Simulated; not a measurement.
# The vacancy V_Ba (site 2) in BaBr2 (Pnma) at charge +1

How does the lattice of BaBr2 (Pnma) respond to V_Ba (site 2) at charge +1, and which states lie at the filling edge? The model is a cell of 96 host atoms with 1 Ba taken out.

Program: an electronic-structure code. Level of theory: plane-wave PAW DFT, PBEsol, r2SCAN and PBE0 form with 0.26 exact exchange; relaxation and single points of a defect supercell at fixed charge in a uniform background. Results are calculated unless marked as measured.

Report form: the programs' logs are mostly left out.

In doubt: warnings of the run leave room for a lower electronic state (step 2), so energies may not be the lowest and differences between runs may mislead; a hybrid run on one k-point (step 5), which bears on gaps, levels and energies.

**1. The structure**

The cell holds 95 atoms: 31 Ba and 64 Br. Cell: a = 21.968 Å, b = 12.768 Å, c = 19.026 Å, α = 56.8°, β = 76.7°, γ = 46.5°. It derives from BaBr2 (space group Pnma). Nearest the centre at fractional (0.279, 0.560, 0.596): Br45 at 3.18 Å, Br19 at 3.20 Å, Br43 at 3.20 Å, Br41 at 3.26 Å, Br34 at 3.34 Å, Br32 at 3.36 Å, Br33 at 3.36 Å, Br14 at 3.71 Å. The cell carries charge +1.

Screening for the image-charge correction: ε∞ = (3.83, 3.85, 3.88), ε0 = (11.31, 10.18, 11.19), computed on the host (DFPT, PBEsol).

The cell's shortest repeat is 12.8 Å.

The total moment is held at 1 μB.

**2. Relaxation, PBEsol**

Random displacements of about 0.03 Å break the site symmetry at the start, so that the relaxation can reach a distorted minimum if there is one. Forces are taken at the zone centre alone. The cell holds 1 electron fewer than the neutral one, with a uniform background that keeps it neutral on the whole. The electron count is odd, so at least one spin is unpaired; this run locks the moment at 1 μB.

A first try with fixed occupations did not converge (298 cycles in all, 27 s). This run has a Fermi–Dirac width of 0.01 eV.

File qp1_M1.relax_smeared/input.yaml:

```yaml
crystal:
  lattice:
    - [0.0, 4.90570147, 9.82773338]
    - [8.15060783, 0.0, 9.82773338]
    - [8.15060783, 4.90570147, 0.0]
  atoms:
    - { symbol: Ba, position: [0.442436, 0.439929, 0.807564] }
    - { symbol: Ba, position: [0.942436, 0.939929, 0.307564] }
    - { symbol: Ba, position: [0.057564, 0.060071, 0.692436] }
    - { symbol: Ba, position: [0.557564, 0.560071, 0.192436] }
    - { symbol: Ba, position: [0.060071, 0.557564, 0.189929] }
    - { symbol: Ba, position: [0.560071, 0.057564, 0.689929] }
    - { symbol: Ba, position: [0.439929, 0.942436, 0.310071] }
    - { symbol: Ba, position: [0.939929, 0.442436, 0.810071] }
    - { symbol: Br, position: [0.195649, 0.973551, 0.054351] }
    - { symbol: Br, position: [0.695649, 0.473551, 0.554351] }
    - { symbol: Br, position: [0.304351, 0.526449, 0.445649] }
    - { symbol: Br, position: [0.804351, 0.026449, 0.945649] }
    - { symbol: Br, position: [0.026449, 0.304351, 0.223551] }
    - { symbol: Br, position: [0.526449, 0.804351, 0.723551] }
    - { symbol: Br, position: [0.473551, 0.195649, 0.276449] }
    - { symbol: Br, position: [0.973551, 0.695649, 0.776449] }
    - { symbol: Br, position: [0.2316, 0.838613, 0.5184] }
    - { symbol: Br, position: [0.7316, 0.338613, 0.0184] }
    - { symbol: Br, position: [0.2684, 0.661387, 0.9816] }
    - { symbol: Br, position: [0.7684, 0.161387, 0.4816] }
    - { symbol: Br, position: [0.161387, 0.2684, 0.588613] }
    - { symbol: Br, position: [0.661387, 0.7684, 0.088613] }
    - { symbol: Br, position: [0.338613, 0.2316, 0.911387] }
    - { symbol: Br, position: [0.838613, 0.7316, 0.411387] }
  supercell: [2, 1, 2]
  defects: [{ vacancy: 27 }]
total_charge: 1
basis:
  ecutwfc: 420
  xc_grid: 2
hamiltonian:
  xc: pbesol
kpoints:
  mp_grid: { grid: [1, 1, 1] }
magnetization:
  spin_polarized: true
  initial_magnetization: 1
  spin_locking: { lock_magnetization: hard }
scf:
  occupations: { method: fermi_dirac, width: 0.01 }
  max_iter: 100
output:
  forces: true
  charged_corrections:
    epsilon: [3.83, 3.85, 3.88]
    static_epsilon: [11.31, 10.18, 11.19]
    defect_position: [0.278591, 0.559412, 0.596409]
relax:
  f_tol: 0.02
  max_steps: 60
  random_displacement: { amplitude: 0.03, seed: 6282 }
checkpoint:
  write: "../qp1_M1.relax_smeared.run"
  compress: false
  write_wavefunctions: true
  write_every: 100000
```

Started as:

```console
$ dft run input.yaml --threads 32 --pin off --max-ram 131891MiB --backend cuda --events-out ev --progress --plain --runs-dir out
```

Run time: 59 s. Hardware: 1 × NVIDIA GB200 with 32 threads of Arm Neoverse V2, shared host; peak memory 3.2 GiB.

The steps of the relaxation (22 of 32):

| step | energy less that of the first step (eV) | largest force component (eV/Å) |
| --- | --- | --- |
| 1 | 0.0000 | 0.2880 |
| 2 | -0.3313 | 0.1588 |
| 4 | -0.4780 | 0.1059 |
| 5 | -0.5119 | 0.0277 |
| 7 | -0.5142 | 0.0069 |
| 8 | -0.5148 | 0.0104 |
| 10 | -0.5020 | 0.1596 |
| 11 | -0.5352 | 0.0766 |
| 13 | -0.5665 | 0.1568 |
| 14 | -0.5923 | 0.0609 |
| 16 | -0.6966 | 0.2470 |
| 17 | -0.8736 | 0.2298 |
| 19 | -1.1067 | 0.1930 |
| 20 | -1.1826 | 0.0758 |
| 22 | -1.2171 | 0.0628 |
| 23 | -1.2272 | 0.0663 |
| 25 | -1.2343 | 0.0242 |
| 26 | -1.2315 | 0.1569 |
| 28 | -1.2367 | 0.0217 |
| 29 | -1.2374 | 0.0212 |
| 31 | -1.2381 | 0.0088 |
| 32 | -1.2387 | 0.0120 |

Relaxation steps 10, 21, 24, 26 were tried and not accepted.

The atoms that moved most (Å, from the sites as typed, ahead of the random displacement):

| atom | dx | dy | dz | length |
| --- | --- | --- | --- | --- |
| Br35 | -1.012 | -1.412 | 0.347 | 1.772 |
| Br10 | 0.552 | 0.698 | -0.128 | 0.899 |
| Br43 | -0.181 | -0.643 | 0.416 | 0.787 |
| Br34 | -0.370 | -0.519 | 0.012 | 0.638 |
| Br41 | 0.345 | 0.317 | -0.102 | 0.480 |
| Ba30 | -0.372 | -0.045 | -0.262 | 0.457 |
| Ba29 | -0.260 | -0.097 | -0.359 | 0.454 |
| Ba74 | -0.130 | -0.043 | 0.335 | 0.362 |

The largest force component ends at 0.0120 eV/Å, within the tolerance of 0.02 eV/Å. The energy fell by 1.24 eV, counted from the randomly displaced start.

The atoms nearest to the centre after the run:

| atom | distance (Å) |
| --- | --- |
| Br43 | 2.545 |
| Br19 | 2.949 |
| Br41 | 2.951 |
| Br45 | 3.016 |
| Br34 | 3.188 |
| Br33 | 3.656 |
| Br32 | 3.681 |
| Br84 | 3.966 |
| Br14 | 3.982 |

Among the atoms that came to bonding distance: Br35–Br43 2.71 Å (from 3.76); Br41–Br43 2.50 Å (from 3.65); Br34–Br19 2.92 Å (from 3.76).

**3. Single point**

This run also reports how far each state near the gap is spread, and the spin density at the nuclei.

File qp1_M1.semi/input.yaml:

```yaml
crystal:
  checkpoint: "../qp1_M1.relax_smeared.run"
  host: checkpoint
total_charge: 1
basis:
  ecutwfc: 420
  xc_grid: 2
hamiltonian:
  xc: pbesol
kpoints:
  mp_grid: { grid: [1, 1, 1] }
magnetization:
  spin_polarized: true
  initial_magnetization: 1
  spin_locking: { lock_magnetization: hard }
scf:
  occupations: { method: fermi_dirac, width: 0.01 }
  max_iter: 100
output:
  forces: true
  charged_corrections:
    epsilon: [3.83, 3.85, 3.88]
    static_epsilon: [11.31, 10.18, 11.19]
    defect_position: [0.278591, 0.559412, 0.596409]
  eigenvalues: true
  eigenstates: { localisation: true }
  efg: {}
checkpoint:
  read: "../qp1_M1.relax_smeared.run"
  write: "../qp1_M1.semi.run"
  compress: false
  write_wavefunctions: false
  write_every: 100000
```

The job ended after 6 s (1 × NVIDIA GB200 with 32 threads; peak memory 3.2 GiB; 85 s of CPU time).

From eigenstates.tsv, first k-point; energies on the run's zero. The participation number counts the atoms that a state is spread over, of 95; bands count from 0.

| spin | band | energy (eV) | occupation | participation | largest share on | share |
| --- | --- | --- | --- | --- | --- | --- |
| down | 372 | 4.188 | 1.00 | 37.2 | Br70 | 0.07 |
| down | 373 | 4.207 | 1.00 | 29.3 | Br45 | 0.12 |
| down | 374 | 4.231 | 1.00 | 38.0 | Br89 | 0.05 |
| down | 375 | 4.261 | 1.00 | 14.9 | Br33 | 0.17 |
| down | 376 | 4.316 | 1.00 | 7.1 | Br45 | 0.34 |
| down | 377 | 4.349 | 1.00 | 8.5 | Br32 | 0.23 |
| down | 378 | 4.762 | 0.00 | 3.0 | Br34 | 0.43 |
| down | 379 | 5.831 | 0.00 | 3.5 | Br43 | 0.38 |
| down | 380 | 8.438 | 0.00 | 77.3 | Ba52 | 0.02 |
| down | 381 | 8.698 | 0.00 | 68.9 | Ba2 | 0.05 |
| down | 382 | 8.898 | 0.00 | 41.1 | Ba2 | 0.07 |
| up | 373 | 4.199 | 1.00 | 32.0 | Br45 | 0.10 |
| up | 374 | 4.218 | 1.00 | 32.9 | Br34 | 0.09 |
| up | 375 | 4.232 | 1.00 | 43.2 | Br45 | 0.05 |
| up | 376 | 4.270 | 1.00 | 18.5 | Br33 | 0.15 |
| up | 377 | 4.327 | 1.00 | 7.2 | Br45 | 0.33 |
| up | 378 | 4.350 | 1.00 | 9.1 | Br32 | 0.23 |
| up | 379 | 5.830 | 0.00 | 3.5 | Br43 | 0.38 |
| up | 380 | 8.437 | 0.00 | 77.3 | Ba29 | 0.02 |
| up | 381 | 8.696 | 0.00 | 69.2 | Ba2 | 0.05 |
| up | 382 | 8.897 | 0.00 | 41.4 | Ba2 | 0.07 |
| up | 383 | 8.994 | 0.00 | 34.4 | Ba29 | 0.10 |

Under PBEsol at the zone centre alone, the highest filled state is spin up, spread over 9 of 95 atoms, and the lowest empty one, 0.41 eV above it, is spin down, spread over 3 of 95 atoms.

The largest moments in the atoms' spheres: Br34 0.36, Br19 0.34, Br17 0.05, Br46 0.02, Br95 0.01, Br63 0.01 μB.

Contact couplings A = (2/3) μ0 ge μB gN μN ρs / (2S h), for each element's most abundant magnetic isotope:

| atom | isotope | distance from the centre (Å) | contact spin density (e/Å³) | A (MHz) |
| --- | --- | --- | --- | --- |
| Br19 | 79Br | 2.95 | 1.16 | 193.9 |
| Br34 | 79Br | 3.19 | 0.924 | 153.9 |
| Br17 | 79Br | 5.67 | 0.101 | 16.8 |
| Br46 | 79Br | 6.49 | 0.0337 | 5.6 |
| Ba28 | 137Ba | 5.59 | -0.0741 | -5.5 |
| Ba73 | 137Ba | 5.36 | -0.0362 | -2.7 |
| Br95 | 79Br | 6.70 | 0.0118 | 2.0 |
| Ba1 | 137Ba | 5.26 | 0.0236 | 1.8 |
| Br41 | 79Br | 2.95 | -0.0101 | -1.7 |
| Br59 | 79Br | 5.97 | -0.00955 | -1.6 |

**4. Single point, r2SCAN**

r2SCAN on the same structure is run to see how far the result rests on the functional, though not on the errors that semilocal functionals share.

qp1_M1.scan/input.yaml, as its differences from qp1_M1.semi/input.yaml of step 3:

```diff
@@ -5,6 +5,6 @@
 basis:
-  ecutwfc: 420
+  ecutwfc: 500
   xc_grid: 2
 hamiltonian:
-  xc: pbesol
+  xc: r2scan
 kpoints:
@@ -25,7 +25,4 @@
   eigenvalues: true
-  eigenstates: { localisation: true }
-  efg: {}
 checkpoint:
-  read: "../qp1_M1.relax_smeared.run"
-  write: "../qp1_M1.semi.run"
+  write: "../qp1_M1.scan.run"
   compress: false
```

It took 5.4 s on 1 × NVIDIA GB200 with 32 threads; peak memory 3 GiB; 17 s of CPU time.

Under r2SCAN at the zone centre alone the largest force component on this structure is 0.16 eV/Å, so it isn't at rest in these settings. Filled and empty levels lie 0.65 eV apart, against 0.41 eV under PBEsol at the same k-points.

The largest moments in the atoms' spheres: Br34 0.39, Br19 0.36, Br17 0.04, Br46 0.01, Br95 0.01, Br63 0.01 μB.

**5. Single point on the relaxed structure, PBE0 form with 0.26 exact exchange**

Exact exchange opens the gap and lessens the self-interaction that spreads bound carriers; this run is a single point, since a relaxation would cost many times more. This run also reports how far each state near the gap is spread, and the spin density at the nuclei.

qp1_M1.hyb/input.yaml, as its differences from qp1_M1.scan/input.yaml of step 4:

```diff
@@ -5,6 +5,6 @@
 basis:
-  ecutwfc: 500
+  ecutwfc: 420
   xc_grid: 2
 hamiltonian:
-  xc: r2scan
+  xc: { preset: pbe0, exx: 0.26 }
 kpoints:
@@ -25,4 +25,7 @@
   eigenvalues: true
+  eigenstates: { localisation: true }
+  efg: {}
 checkpoint:
-  write: "../qp1_M1.scan.run"
+  read: "../qp1_M1.relax_smeared.run"
+  write: "../qp1_M1.hyb.run"
   compress: false
```

Wall time 33 s (1 × NVIDIA GB200 with 32 threads); peak memory 4.2 GiB.

Under PBE0 form with 0.26 exact exchange at the zone centre alone the largest force component on this structure is 0.40 eV/Å, so it isn't at rest in these settings.

Under PBE0 form with 0.26 exact exchange at the zone centre alone, the highest filled state is spin down, spread over 9 of 95 atoms, and the lowest empty one, 2.18 eV above it, is spin down, spread over 3 of 95 atoms.

The largest moments in the atoms' spheres: Br34 0.41, Br19 0.37, Br17 0.03, Br46 0.01, Br95 0.01, Br63 0.00 μB.

Contact couplings A = (2/3) μ0 ge μB gN μN ρs / (2S h), for each element's most abundant magnetic isotope:

| atom | isotope | distance from the centre (Å) | contact spin density (e/Å³) | A (MHz) |
| --- | --- | --- | --- | --- |
| Br19 | 79Br | 2.95 | 1.53 | 254.4 |
| Br34 | 79Br | 3.19 | 1.22 | 203.0 |
| Br17 | 79Br | 5.67 | 0.152 | 25.3 |
| Br46 | 79Br | 6.49 | 0.0464 | 7.7 |
| Ba28 | 137Ba | 5.59 | -0.0909 | -6.7 |

**6. What came out**

```yaml
charge: +1
total_moment: 1.00 μB, locked in the input
energy_gained_in_the_first_finished_relaxation_of_this_state_as_set_up: 1.24 eV, from the randomly displaced start
largest_displacement_from_the_ideal_sites_pbesol: 1.77 Å
atoms_nearest_to_the_centre_pbesol: Br 2.54, Br 2.95, Br 2.95, Br 3.02, Br 3.19, Br 3.66, Br 3.68 Å
highest_filled_state_at_the_first_k_point_pbesol_zone_centre_alone: spin up, spread over 9 of 95 atoms
lowest_empty_state_at_the_first_k_point_pbesol_zone_centre_alone: 0.41 eV above it, spin down, spread over 3 of 95 atoms
largest_moment_in_an_atom_s_sphere_pbesol_zone_centre_alone: 0.36 μB on Br34, 3.2 Å from the centre; 1 other comes within a tenth of that
largest_contact_hyperfine_coupling_pbesol_zone_centre_alone: 194 MHz (79Br, Br19)
largest_moment_in_an_atom_s_sphere_r2scan_zone_centre_alone: 0.39 μB on Br34, 3.2 Å from the centre; 1 other comes within a tenth of that
highest_filled_state_at_the_first_k_point_pbe0_form_with_0p26_exact_exchange_zone_centre_alone: spin down, spread over 9 of 95 atoms
lowest_empty_state_at_the_first_k_point_pbe0_form_with_0p26_exact_exchange_zone_centre_alone: 2.18 eV above it, spin down, spread over 3 of 95 atoms
largest_moment_in_an_atom_s_sphere_pbe0_form_with_0p26_exact_exchange_zone_centre_alone: 0.41 μB on Br34, 3.2 Å from the centre; 1 other comes within a tenth of that
```

In words: At charge +1 the cell relaxes by 1.24 eV from its start (a figure that depends in part on that start) in its first finished relaxation; after the last one (PBEsol) atoms stand up to 1.77 Å from the ideal sites; at the first k-point (PBEsol, zone centre alone) the highest filled state is spread over 9 of 95 atoms and the lowest empty one lies 0.41 eV above it. The energy fell by 1.239 eV from the randomly displaced start; against the sites as typed, Br35 ends farthest off, by 1.77 Å. Under r2SCAN at the zone centre alone the largest force component on this structure is 0.16 eV/Å, so it isn't at rest in these settings. Fixed occupations did not converge here, and a width of 0.01 eV did. Limits (PBEsol results): sampling at the zone centre alone can move energies of charged and open-shell states by tenths of an eV or more in cells of this size; PBEsol makes the gap too small and tends to spread out bound carriers; spin–orbit coupling, which can matter with heavy atoms, is left out.

[Logs are printed without paths, hosts, clocks, repeated set-up lines and the standing remarks that a program may print on its own settings, such as how far it seeks lower states.]

[Hosts, paths, dates, database ids (printed as entryN), source tags and the programs' standing remarks are cut or masked in the printed files.]

[A defect's name tells the site on which it was built; relaxed atoms can leave that site.]

[For some hosts the program warned that the k-mesh of the response run may be too coarse for force constants and the static dielectric constant; such warnings are not shown here.]
